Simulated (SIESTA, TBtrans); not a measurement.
# point contact of two Rh(111) tips, apexes (Rh and Rh) 3.06 Å apart as built, 3 x 3 cell (relaxed at zero bias, lead layers held): electron transport

The experiment to be met: low-temperature conductance histograms of Rh, Pd, Ir and Pt show a single peak, centred between 1.5 and 2.5 G0, taken as a one-atom contact (Quantum properties of atomic-sized conductors (review, 2002), arXiv cond-mat/0208239). Which level of theory is enough for the transmission of point contact of two Rh(111) tips, apexes (Rh and Rh) 3.06 Å apart as built, 3 x 3 cell (relaxed at zero bias, lead layers held)? The current runs along the third cell vector; the first and last atoms are layers of the leads.

Program: SIESTA 5.4.2 and TBtrans 5.4.2. Level of theory: PBE, numerical atomic orbitals (SZP), PseudoDojo norm-conserving files converted to PSML; other levels are named step by step, in the first sound run; inputs show where later runs differ. Results are calculated unless marked as measured.

## 1. The starting structure

The cell holds 71 atoms: 71 Rh. Its edges and angles: a = 8.125 Å, b = 8.125 Å, c = 24.951 Å, α = 90.0°, β = 90.0°, γ = 60.0°. Regions: left electrode layer, 27 atoms (27 Rh); scattering region, 17 atoms (17 Rh); right electrode layer, 27 atoms (27 Rh). The structure's axis is c.

## 2. Relaxation with the leads held

The cell was put together by a script, and a conductance hangs on how the channel binds, so the channel relaxes first, in a cell of fixed length. The input lists the atoms that are held; the electrode layers are among them, since they must match the electrode run.

Input file RELAX.fdf:

```
SystemLabel RELAX
NumberOfAtoms 71
NumberOfSpecies 1
%block ChemicalSpeciesLabel
  1 45 Rh
%endblock ChemicalSpeciesLabel
LatticeConstant 1.0 Ang
%block LatticeVectors
  8.124657 0.000000 0.000000
  4.062328 7.036159 0.000000
  0.000000 0.000000 24.951390
%endblock LatticeVectors
AtomicCoordinatesFormat Ang
%block AtomicCoordinatesAndAtomicSpecies
  0.000000 0.000000 1.105626 1
  1.354109 2.345386 1.105626 1
  2.708219 4.690773 1.105626 1
  2.708219 0.000000 1.105626 1
  4.062328 2.345386 1.105626 1
  5.416438 4.690773 1.105626 1
  5.416438 0.000000 1.105626 1
  6.770547 2.345386 1.105626 1
  8.124657 4.690773 1.105626 1
  1.354109 0.781795 3.316877 1
  2.708219 3.127182 3.316877 1
  4.062328 5.472568 3.316877 1
  4.062328 0.781795 3.316877 1
  5.416438 3.127182 3.316877 1
  6.770547 5.472568 3.316877 1
  6.770547 0.781795 3.316877 1
  8.124657 3.127182 3.316877 1
  9.478766 5.472568 3.316877 1
  2.708219 1.563591 5.528129 1
  4.062328 3.908977 5.528129 1
  5.416438 6.254364 5.528129 1
  5.416438 1.563591 5.528129 1
  6.770547 3.908977 5.528129 1
  8.124657 6.254364 5.528129 1
  8.124657 1.563591 5.528129 1
  9.478766 3.908977 5.528129 1
  10.832876 6.254364 5.528129 1
  5.416438 4.690773 7.739380 1
  4.062328 2.345386 7.739380 1
  6.770547 2.345386 7.739380 1
  5.416438 3.127182 9.840069 1
  5.416438 3.127182 12.900069 1
  5.416438 4.690773 15.000758 1
  4.062328 2.345386 15.000758 1
  6.770547 2.345386 15.000758 1
  2.708219 1.563591 17.212010 1
  4.062328 3.908977 17.212010 1
  5.416438 6.254364 17.212010 1
  5.416438 1.563591 17.212010 1
  6.770547 3.908977 17.212010 1
  8.124657 6.254364 17.212010 1
  8.124657 1.563591 17.212010 1
  9.478766 3.908977 17.212010 1
  10.832876 6.254364 17.212010 1
  0.000000 0.000000 19.423261 1
  1.354109 2.345386 19.423261 1
  2.708219 4.690773 19.423261 1
  2.708219 0.000000 19.423261 1
  4.062328 2.345386 19.423261 1
  5.416438 4.690773 19.423261 1
  5.416438 0.000000 19.423261 1
  6.770547 2.345386 19.423261 1
  8.124657 4.690773 19.423261 1
  1.354109 0.781795 21.634513 1
  2.708219 3.127182 21.634513 1
  4.062328 5.472568 21.634513 1
  4.062328 0.781795 21.634513 1
  5.416438 3.127182 21.634513 1
  6.770547 5.472568 21.634513 1
  6.770547 0.781795 21.634513 1
  8.124657 3.127182 21.634513 1
  9.478766 5.472568 21.634513 1
  2.708219 1.563591 23.845764 1
  4.062328 3.908977 23.845764 1
  5.416438 6.254364 23.845764 1
  5.416438 1.563591 23.845764 1
  6.770547 3.908977 23.845764 1
  8.124657 6.254364 23.845764 1
  8.124657 1.563591 23.845764 1
  9.478766 3.908977 23.845764 1
  10.832876 6.254364 23.845764 1
%endblock AtomicCoordinatesAndAtomicSpecies
XC.Functional GGA
XC.Authors PBE
PAO.BasisSize SZP
PAO.EnergyShift 0.01 Ry
PAO.SplitNorm 0.15
Mesh.Cutoff 200 Ry
ElectronicTemperature 1000 K
Spin non-polarized
MaxSCFIterations 70
SCF.MustConverge true
SCF.DM.Tolerance 0.001
SCF.H.Tolerance 0.01 eV
SCF.Mixer.Method Pulay
SCF.Mixer.Weight 0.05
SCF.Mixer.History 10
WriteMullikenPop 1
%block kgrid.MonkhorstPack
  2 0 0 0.0
  0 2 0 0.0
  0 0 1 0.0
%endblock kgrid.MonkhorstPack
MD.TypeOfRun Broyden
MD.Steps 30
MD.MaxForceTol 0.06 eV/Ang
MD.MaxDispl 0.15 Ang
Geometry.Must.Converge false
WriteForces true
WriteMDXmol true
%block Geometry.Constraints
  atom [1 -- 27]
  atom [36 -- 71]
%endblock Geometry.Constraints
```

On the command line:

```
$ OMP_NUM_THREADS=1 mpirun -n 8 siesta RELAX.fdf > relax.out
```

Output:

```text
[set-up: chosen lines alone; mixer, timer, moment and ruler lines and repeats of a warning are left out throughout]
                           *  WELCOME TO SIESTA  *
reinit: Reading from file RELAX.fdf
reinit: System Label: RELAX
Semicore shell(s) with  8 electrons included in the valence for Rh
%block PAO.Basis                 # Define Basis set
# WARNING: This information might be incomplete!
Rh                    5                    # Species label, number of l-shells
 n=4   0   1                         # n, l, Nzeta
   2.635
   1.000
 n=5   0   1                         # n, l, Nzeta
   7.297
   1.000
 n=4   1   1                         # n, l, Nzeta
   2.985
   1.000
 n=5   1   1                         # n, l, Nzeta
   7.297
   1.000
 n=4   2   1                         # n, l, Nzeta
   4.772
   1.000
%endblock PAO.Basis
siesta: System type = bulk
initatomlists: Number of atoms, orbitals, and projectors:     71   923  1278
redata: Spin configuration                          = none
redata: Mesh Cutoff                                 =   200.0000 Ry
redata: Max. number of SCF Iter                     =       70
Total number of electrons:  1207.000000
siesta: k-grid: Number of k-points = 4
  [ 1 -- 27 ]
  [ 36 -- 71 ]
                        Begin Broyden opt. move =      0
Attempting to read DM from file... Failed...
InitMesh: MESH = 60 x 60 x 216 = 777600
InitMesh: Mesh cutoff (required, used) =   200.000   200.971 Ry
[...]
iscf     Eharris(eV)        E_KS(eV)     FreeEng(eV)     dDmax    Ef(eV) dHmax(eV)
   scf:    1  -224157.877118  -225778.803913  -225781.450240  0.538584 -0.952377 71.970019
   scf:    2  -161336.884022  -206900.569135  -206902.222587  1.760895 -1.685138440.422662
   scf:    3  -225088.281364  -226339.985951  -226342.660022  1.527691 -1.441891 29.398708
   scf:    4  -225736.090811  -226220.365071  -226222.952598  0.159023 -1.491100 45.648670
   scf:    5  -226360.430961  -226388.168998  -226390.693916  0.195100 -1.612572 17.504950
   scf:    6  -226350.776090  -226407.809582  -226410.780639  0.204212 -2.478025 25.589615
   scf:    7  -226487.316769  -226470.775242  -226473.693564  0.194881 -2.753786  7.625997
   scf:    8  -226472.626207  -226479.583468  -226482.664807  0.099089 -3.372306  7.083876
   scf:    9  -226483.857839  -226484.080742  -226487.228857  0.045638 -3.454753  5.123232
   scf:   10  -226487.803508  -226487.037593  -226490.252438  0.044684 -3.566683  3.224726
   scf:   11  -226476.920578  -226484.678527  -226487.927255  0.052091 -3.630801  6.848655
   scf:   12  -226491.990357  -226490.174758  -226493.469627  0.047400 -3.632743  1.557354
[... 108 or more further cycles, with the geometry moves between them ...]
   scf:    6  -226472.428059  -226489.566366  -226492.805480  0.102641 -3.627448  3.617757
   scf:    7  -226487.807917  -226490.531995  -226493.769384  0.030543 -3.622308  2.423233
   scf:    8  -226489.818962  -226490.199107  -226493.437547  0.002889 -3.620700  2.809223
   scf:    9  -226490.692001  -226490.457253  -226493.696081  0.002598 -3.620600  2.311320
   scf:   10  -226490.875803  -226490.679642  -226493.918737  0.003050 -3.620409  1.847457
   scf:   11  -226490.938254  -226491.044568  -226494.284489  0.021894 -3.614113  0.253112
   scf:   12  -226491.040795  -226491.042960  -226494.283323  0.002105 -3.613718  0.278233
   scf:   13  -226491.049051  -226491.051343  -226494.291800  0.001553 -3.613391  0.042721
   scf:   14  -226491.051379  -226491.051380  -226494.291957  0.001087 -3.613753  0.047334
   scf:   15  -226491.050997  -226491.051244  -226494.292309  0.002152 -3.614194  0.022581
   scf:   16  -226491.050618  -226491.050977  -226494.292381  0.001283 -3.614805  0.008773
   scf:   17  -226491.050975  -226491.050980  -226494.292382  0.000073 -3.614744  0.004800
SCF Convergence by DM+H criterion
max |DM_out - DM_in|         :     0.0000730449
max |H_out - H_in|      (eV) :     0.0048004303
SCF cycle converged after 17 iterations
[...]
siesta: E_KS(eV) =          -226491.0510
[...]
Max    0.047891    constrained
[...]
outcoor: Relaxed atomic coordinates (Ang):
[...]
siesta: Final energy (eV):
siesta:  Band Struct. =  -37071.430372
siesta:       Kinetic =   74986.035692
siesta:       Hartree =  425841.317189
siesta:         Edftu =       0.000000
siesta:       Eso     =       0.000000
siesta:    Ext. field =       0.000000
siesta:         Exch. =  -34336.581937
siesta:         Corr. =   -2170.936792
siesta:     Bulk bias =       0.000000
siesta:   Exch.-corr. =  -36507.518729
siesta:  Ion-electron = -933484.521973
siesta:       Ion-ion =  242673.636842
siesta:       Ekinion =       0.000000
siesta: D3 dispersion =       0.000000
siesta:         Total = -226491.050980
siesta:         Fermi =      -3.614744
[...]
WARNING: BASIS_ENTHALPY and BASIS_HARRIS_ENTHALPY files are deprecated. They will be removed in future releases.
[...]
Job completed
Job completed
```

Wall time 6.7 min (8 MPI ranks of Arm Neoverse V2, shared host); peak memory 1.8 GiB.

Relaxation path:

```tsv
step	energy less that of the first step (eV)
1	0.0000
2	-0.2144
3	-0.4597
4	-0.4654
5	-0.4945
6	-0.4525
7	-0.4533
```

The atoms that moved most (Å):

```tsv
atom	dx	dy	dz	length
Rh32	0.000	0.000	0.132	0.132
Rh31	-0.001	0.000	-0.119	0.119
Rh33	0.000	-0.058	0.103	0.118
Rh35	-0.050	0.029	0.103	0.118
Rh34	0.051	0.029	0.102	0.118
Rh30	-0.055	0.031	-0.089	0.109
Rh28	-0.001	-0.063	-0.089	0.109
Rh29	0.053	0.030	-0.089	0.108
```

This step gave:

* free energy: -226494.2924 eV
* Fermi energy: -3.615 eV
* orbitals: 923
* largest force component on a free atom: 0.04789 eV/Å
* geometry steps: 8

The path lists 7 of the run's 8 geometries; the energy of the last one is missing from the table. From the first geometry to the last the energy changes by -0.550 eV.

## 3. Bulk run of the lead

This step: PBE, numerical atomic orbitals (SZP), PseudoDojo norm-conserving files converted to PSML; periodic bulk run (SIESTA 5.4.2).

System of this step: principal layer of the lead. It takes space group Fm-3m (No. 225, cubic). Conventional cell: a = 3.830 Å, b = 3.830 Å, c = 3.830 Å, α = 90.00°, β = 90.00°, γ = 90.00°. Nearest to Rh lie 12 Rh at 2.71 Å.

First the electrode alone: a periodic run of one principal layer, saved for the self-energies. Its Fermi level is the reference for all that follows.

Input file ELEC.fdf:

```
SystemLabel ELEC
NumberOfAtoms 27
NumberOfSpecies 1
%block ChemicalSpeciesLabel
  1 45 Rh
%endblock ChemicalSpeciesLabel
LatticeConstant 1.0 Ang
%block LatticeVectors
  8.124657 0.000000 0.000000
  4.062328 7.036159 0.000000
  0.000000 0.000000 6.633755
%endblock LatticeVectors
AtomicCoordinatesFormat Ang
%block AtomicCoordinatesAndAtomicSpecies
  0.000000 0.000000 1.105626 1
  1.354109 2.345386 1.105626 1
  2.708219 4.690773 1.105626 1
  2.708219 0.000000 1.105626 1
  4.062328 2.345386 1.105626 1
  5.416438 4.690773 1.105626 1
  5.416438 0.000000 1.105626 1
  6.770547 2.345386 1.105626 1
  8.124657 4.690773 1.105626 1
  1.354109 0.781795 3.316877 1
  2.708219 3.127182 3.316877 1
  4.062328 5.472568 3.316877 1
  4.062328 0.781795 3.316877 1
  5.416438 3.127182 3.316877 1
  6.770547 5.472568 3.316877 1
  6.770547 0.781795 3.316877 1
  8.124657 3.127182 3.316877 1
  9.478766 5.472568 3.316877 1
  2.708219 1.563591 5.528129 1
  4.062328 3.908977 5.528129 1
  5.416438 6.254364 5.528129 1
  5.416438 1.563591 5.528129 1
  6.770547 3.908977 5.528129 1
  8.124657 6.254364 5.528129 1
  8.124657 1.563591 5.528129 1
  9.478766 3.908977 5.528129 1
  10.832876 6.254364 5.528129 1
%endblock AtomicCoordinatesAndAtomicSpecies
XC.Functional GGA
XC.Authors PBE
PAO.BasisSize SZP
PAO.EnergyShift 0.01 Ry
PAO.SplitNorm 0.15
Mesh.Cutoff 250 Ry
ElectronicTemperature 300 K
Spin non-polarized
MaxSCFIterations 200
SCF.MustConverge true
SCF.DM.Tolerance 0.0001
SCF.H.Tolerance 0.001 eV
SCF.Mixer.Method Pulay
SCF.Mixer.Weight 0.05
SCF.Mixer.History 10
WriteMullikenPop 1
%block kgrid.MonkhorstPack
  3 0 0 0.0
  0 3 0 0.0
  0 0 14 0.0
%endblock kgrid.MonkhorstPack
Diag.ParallelOverK true
TS.HS.Save true
TS.DE.Save true
```

On the command line:

```
$ OMP_NUM_THREADS=1 mpirun -n 8 siesta ELEC.fdf > periodic.lead.out
```

Output:

```text
[set-up: chosen lines alone; mixer, timer, moment and ruler lines and repeats of a warning are left out throughout]
                           *  WELCOME TO SIESTA  *
reinit: Reading from file ELEC.fdf
reinit: System Label: ELEC
Semicore shell(s) with  8 electrons included in the valence for Rh
%block PAO.Basis                 # Define Basis set
# WARNING: This information might be incomplete!
Rh                    5                    # Species label, number of l-shells
 n=4   0   1                         # n, l, Nzeta
   2.635
   1.000
 n=5   0   1                         # n, l, Nzeta
   7.297
   1.000
 n=4   1   1                         # n, l, Nzeta
   2.985
   1.000
 n=5   1   1                         # n, l, Nzeta
   7.297
   1.000
 n=4   2   1                         # n, l, Nzeta
   4.772
   1.000
%endblock PAO.Basis
siesta: System type = bulk
initatomlists: Number of atoms, orbitals, and projectors:     27   351   486
redata: Spin configuration                          = none
redata: Mesh Cutoff                                 =   250.0000 Ry
redata: Max. number of SCF Iter                     =      200
Total number of electrons:   459.000000
siesta: k-grid: Number of k-points = 68
Attempting to read DM from file... Failed...
InitMesh: MESH = 72 x 72 x 64 = 331776
InitMesh: Mesh cutoff (required, used) =   250.000   257.243 Ry
[...]
iscf     Eharris(eV)        E_KS(eV)     FreeEng(eV)     dDmax    Ef(eV) dHmax(eV)
   scf:    1   -85971.612951   -86115.202826   -86115.259242  0.542771 -0.663091  6.990468
   scf:    2   -86123.351864   -86119.310752   -86119.366821  0.023420 -0.877205  6.426722
   scf:    3   -86154.657648   -86142.477828   -86142.558763  0.203633 -3.295261  0.317885
   scf:    4   -86142.364964   -86142.488255   -86142.567762  0.017161 -3.057551  0.389383
   scf:    5   -86142.565904   -86142.528783   -86142.608665  0.003694 -3.112082  0.252542
   scf:    6   -86142.582677   -86142.560511   -86142.640983  0.005296 -3.188721  0.044965
   scf:    7   -86142.560057   -86142.560286   -86142.640751  0.000111 -3.187106  0.049465
   scf:    8   -86142.562402   -86142.561432   -86142.641847  0.000751 -3.196982  0.023043
   scf:    9   -86142.561725   -86142.561583   -86142.641993  0.000167 -3.199436  0.016355
mix: Pulay -- inversion failed, > SVD [rank/size] 4 / 8
   scf:   10   -86142.561789   -86142.561703   -86142.642132  0.000300 -3.203834  0.004362
   scf:   11   -86142.561727   -86142.561715   -86142.642136  0.000036 -3.204154  0.003426
   scf:   12   -86142.561732   -86142.561724   -86142.642142  0.000062 -3.205061  0.001020
   scf:   13   -86142.561735   -86142.561730   -86142.642143  0.000033 -3.205440  0.000109
SCF Convergence by DM+H criterion
max |DM_out - DM_in|         :     0.0000333627
max |H_out - H_in|      (eV) :     0.0001085765
SCF cycle converged after 13 iterations
[...]
siesta: E_KS(eV) =           -86142.5617
[...]
Max    0.012539    constrained
[...]
siesta: Final energy (eV):
siesta:  Band Struct. =  -14008.080351
siesta:       Kinetic =   28485.885268
siesta:       Hartree =   14119.884838
siesta:         Edftu =       0.000000
siesta:       Eso     =       0.000000
siesta:    Ext. field =       0.000000
siesta:         Exch. =  -13059.784326
siesta:         Corr. =    -830.517840
siesta:     Bulk bias =       0.000000
siesta:   Exch.-corr. =  -13890.302165
siesta:  Ion-electron =  -59216.564257
siesta:       Ion-ion =  -55641.465413
siesta:       Ekinion =       0.000000
siesta: D3 dispersion =       0.000000
siesta:         Total =  -86142.561730
siesta:         Fermi =      -3.205440
[...]
WARNING: BASIS_ENTHALPY and BASIS_HARRIS_ENTHALPY files are deprecated. They will be removed in future releases.
[...]
Mulliken Atomic Populations:
Atom #   charge [q] valence [e]  Species
     1     0.000001   16.999999  Rh
     2     0.000001   16.999999  Rh
     3     0.000001   16.999999  Rh
     4     0.000001   16.999999  Rh
     5     0.000001   16.999999  Rh
     6     0.000001   16.999999  Rh
     7     0.000001   16.999999  Rh
     8     0.000001   16.999999  Rh
     9     0.000001   16.999999  Rh
    10    -0.000002   17.000002  Rh
    11    -0.000002   17.000002  Rh
    12    -0.000002   17.000002  Rh
    13    -0.000001   17.000001  Rh
    14    -0.000002   17.000002  Rh
    15    -0.000002   17.000002  Rh
    16    -0.000001   17.000001  Rh
    17    -0.000002   17.000002  Rh
    18    -0.000002   17.000002  Rh
    19     0.000001   16.999999  Rh
    20     0.000001   16.999999  Rh
    21     0.000001   16.999999  Rh
    22     0.000001   16.999999  Rh
    23     0.000001   16.999999  Rh
    24     0.000001   16.999999  Rh
    25     0.000001   16.999999  Rh
    26     0.000001   16.999999  Rh
    27     0.000001   16.999999  Rh
--------------------
 Total    -0.000000
[...]
Job completed
Job completed
```

The job ended after 26 s (8 MPI ranks; peak memory 1.7 GiB).

Numbers from this step:

| Property | Result |
| --- | --- |
| free energy | -86142.6421 eV |
| Fermi energy | -3.205 eV |
| orbitals | 351 |
| largest coupling past the next principal layer | 0 eV |

SIESTA lists orbital radii in bohr. The longest on the lead's atoms, 7.30 bohr, is 3.86 Å, so two such orbitals overlap up to 7.72 Å; the nearest atoms of layers two apart are 8.98 Å apart. The projectors of the pseudopotentials let the Hamiltonian reach a little farther than the overlap.

A principal layer may touch only the next one. The stored Hamiltonian has no element past the next layer.

[end of part 1 of 3]

[Logs are printed without paths, hosts, clocks, repeated set-up lines and the standing remarks that a program may print on its own settings, such as how far it seeks lower states.]

[Hosts, paths, dates, database ids (printed as entryN), source tags and the programs' standing remarks are cut or masked in the printed files.]

[The hand estimate by Mott's formula is printed only where it lies within 25 % of the full integral.]
